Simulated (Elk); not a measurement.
# CrAgS2: a ladder in all numerical settings together

One start of CrAgS2 is run at each rung of all numerical settings together.

Calculated with Elk 11.2.3 (patched build); PBEsol; all-electron APW+lo, Dirac cores, scalar-relativistic bands.

Most raw output is cut from this account.

The database entry behind the starting cell differs from later determinations by our own check (c about 0.3 % short), so it need not match the best structure at ambient conditions.

## 1. The structure

Symmetry: R3m, No. 160, trigonal system. Conventional cell: a = 3.497 Å, b = 3.497 Å, c = 20.481 Å, α = 90.00°, β = 90.00°, γ = 120.00°. Nearest to Cr lie 6 S at 2.39 to 2.45 Å. Nearest to Ag lie 4 S at 2.36 to 2.71 Å. Nearest to S lie 1 Ag at 2.36 Å and 3 Cr at 2.39 Å. Nearest to S lie 3 Cr at 2.45 Å and 3 Ag at 2.71 Å. Farther neighbours and most contacts between anions are not listed.

## 2. Rung 1 (rgkmax 5, mesh 4×4×4), start ferro +

Several settings change at once from rung to rung, from a quick look to a careful run; the headings and inputs name them.

The last three numbers of an atom's line are a seed field in its sphere. It points against the wanted moment and shrinks by the factor reducebf each loop.

elk.in

```
tasks
  0

xctype
  22

rgkmax
  5.0

nempty
  4

swidth
  0.003

reducebf
  0.6

epsengy
  1e-05

maxscl
  100

lmaxi
  3

lmaxapw
  6

lmaxo
  4

gmaxvr
  10.0

spinpol
  .true.

sppath
  './'

avec
  3.30456407413 1.90789095769 12.90116025282
  -3.30456407413 1.90789095769 12.90116025282
  0.00000000000 -3.81578191558 12.90116025282

atoms
  3
  'Cr.in'
  1
  0.0000000000 0.0000000000 0.0000000000   0.000000 0.000000 -0.450000
  'Ag.in'
  1
  0.1560000000 0.1560000000 0.1560000000   0.000000 0.000000 0.000000
  'S.in'
  2
  0.2713000000 0.2713000000 0.2713000000   0.000000 0.000000 0.000000
  0.7341000000 0.7341000000 0.7341000000   0.000000 0.000000 0.000000

ngridk
  4 4 4
```

Run with:

```console
> OMP_NUM_THREADS=2 elk
```

Run time: 55 s. Hardware: 2 threads of Arm Neoverse V2, shared host; peak memory 0.2 GiB.

Spin moment in the muffin-tin sphere by atom:

```
atom  spin moment in the muffin-tin sphere (μB)
 Cr1                                       2.82
 Ag2                                       0.01
  S3                                      -0.06
  S4                                      -0.02
```

Read from the output:

| Quantity | Value |
| --- | --- |
| magnetization | 2.996 μB |
| final state | ferromagnetic |

After 22 cycles the largest moment stands at 2.82 μB.

## 3. Rung 2 (rgkmax 6, mesh 4×4×4), start ferro +

elk.in, as its differences from that of step 2:

```diff
@@ -7,6 +7,6 @@
 rgkmax
-  5.0
+  6.0
 
 nempty
-  4
+  6
 
@@ -31,6 +31,6 @@
 lmaxo
-  4
+  6
 
 gmaxvr
-  10.0
+  12.0
```

Run with:

```console
> OMP_NUM_THREADS=2 elk
```

Elapsed: 1.8 min, on 2 threads; peak memory 0.28 GiB.

Spin moment in the muffin-tin sphere by atom:

```
atom  spin moment in the muffin-tin sphere (μB)
 Cr1                                       2.84
 Ag2                                       0.01
  S3                                      -0.06
  S4                                      -0.02
```

This step gave:

```
magnetization : 2.997 μB
final state   : ferromagnetic
```

The largest moment moves by +0.02 μB from rung 1, at 2.0 times its CPU time.

## 4. Rung 3 (rgkmax 7, mesh 6×6×6), start ferro +

elk.in, as its differences from that of step 3:

```diff
@@ -7,6 +7,6 @@
 rgkmax
-  6.0
+  7.0
 
 nempty
-  6
+  10
 
@@ -28,3 +28,3 @@
 lmaxapw
-  6
+  8
 
@@ -61,2 +61,2 @@
 ngridk
-  4 4 4
+  6 6 6
```

Run with:

```console
> OMP_NUM_THREADS=2 elk
```

It took 7 min on 2 threads; peak memory 0.29 GiB.

This step gave:

| Property | Result |
| --- | --- |
| magnetization | 2.997 μB |
| final state | ferromagnetic |
| largest moment | 2.852 μB |

The largest moment moves by +0.01 μB from rung 2, at 4.0 times its CPU time.

## 5. Rung 4 (rgkmax 8, mesh 8×8×8), start ferro +

elk.in, as its differences from that of step 4:

```diff
@@ -7,6 +7,6 @@
 rgkmax
-  7.0
+  8.0
 
 nempty
-  10
+  16
 
@@ -28,9 +28,9 @@
 lmaxapw
+  10
+
+lmaxo
   8
 
-lmaxo
-  6
-
 gmaxvr
-  12.0
+  16.0
 
@@ -61,2 +61,2 @@
 ngridk
-  6 6 6
+  8 8 8
```

Run with:

```console
> OMP_NUM_THREADS=2 elk
```

Elapsed: 34 min, on 2 threads; peak memory 0.54 GiB; 67 min of CPU time.

This step gave:

```yaml
magnetization: 2.997 μB
final_state: ferromagnetic
largest_moment: 2.859 μB
```

The largest moment moves by +0.01 μB from rung 3, at 4.9 times its CPU time.

## 6. Another try

An input with a fault is tried, to see how the program answers.

elk.in, as its differences from that of step 2:

```diff
@@ -7,6 +7,6 @@
 rgkmax
-  5.0
+  7.0
 
 nempty
-  4
+  0
 
@@ -22,3 +22,3 @@
 maxscl
-  100
+  60
 
@@ -26,11 +26,2 @@
   3
-
-lmaxapw
-  6
-
-lmaxo
-  4
-
-gmaxvr
-  10.0
 
@@ -61,2 +52,2 @@
 ngridk
-  4 4 4
+  8 8 8
```

Run with:

```console
> OMP_NUM_THREADS=2 elk
```

The job ended after 0.01 s (2 threads; peak memory 0.04 GiB).

The input was rejected at the start.

The fault put into the input: no empty states.

Spin-polarised states are built from the spinless ones, so without empty states the majority spin has nowhere to go; ten or more an atom are usual.

## 7. The rungs together

Ladder, by row:

```
rung  rgkmax   mesh  empty states an atom  state from the first start  moment, first (μB)  CPU time (s)
   1       5  4x4x4                     4               ferromagnetic               2.819         105.3
   2       6  4x4x4                     6               ferromagnetic               2.838         207.2
   3       7  6x6x6                    10               ferromagnetic               2.852         829.9
   4       8  8x8x8                    16               ferromagnetic               2.859          4045
```

## 8. Summary of results

| Property | Result |
| --- | --- |
| range of the moment in the table, first start | 2.82 to 2.86 μB |
| range of CPU time | 1.8 min to 67 min |
| first rung from which all stay within 0.03 μB of the last | 2 |

**Reading.** From rung 2 on the result stays within 0.021 μB of the last rung, inside the margin of 0.03 μB set for it, at 5.1 % of the last rung's cost. Only the parallel start was run, so no other order was compared. With a GGA and lmaxo under 10 this build's totals carry angular errors that reach some ten meV an atom in oxides, so smaller differences are in doubt.

[Logs and program files are shortened in this print: banners, set-up blocks, solver, clock and traceback lines can be left out without a mark of their own.]

[Logs are printed without paths, hosts, clocks, repeated set-up lines and the standing remarks that a program may print on its own settings, such as how far it seeks lower states.]

[Hosts, paths, dates, database ids (printed as entryN), source tags and the programs' standing remarks are cut or masked in the printed files.]

[Where a cell is said to come from a database of computed structures, the database is the Materials Project.]
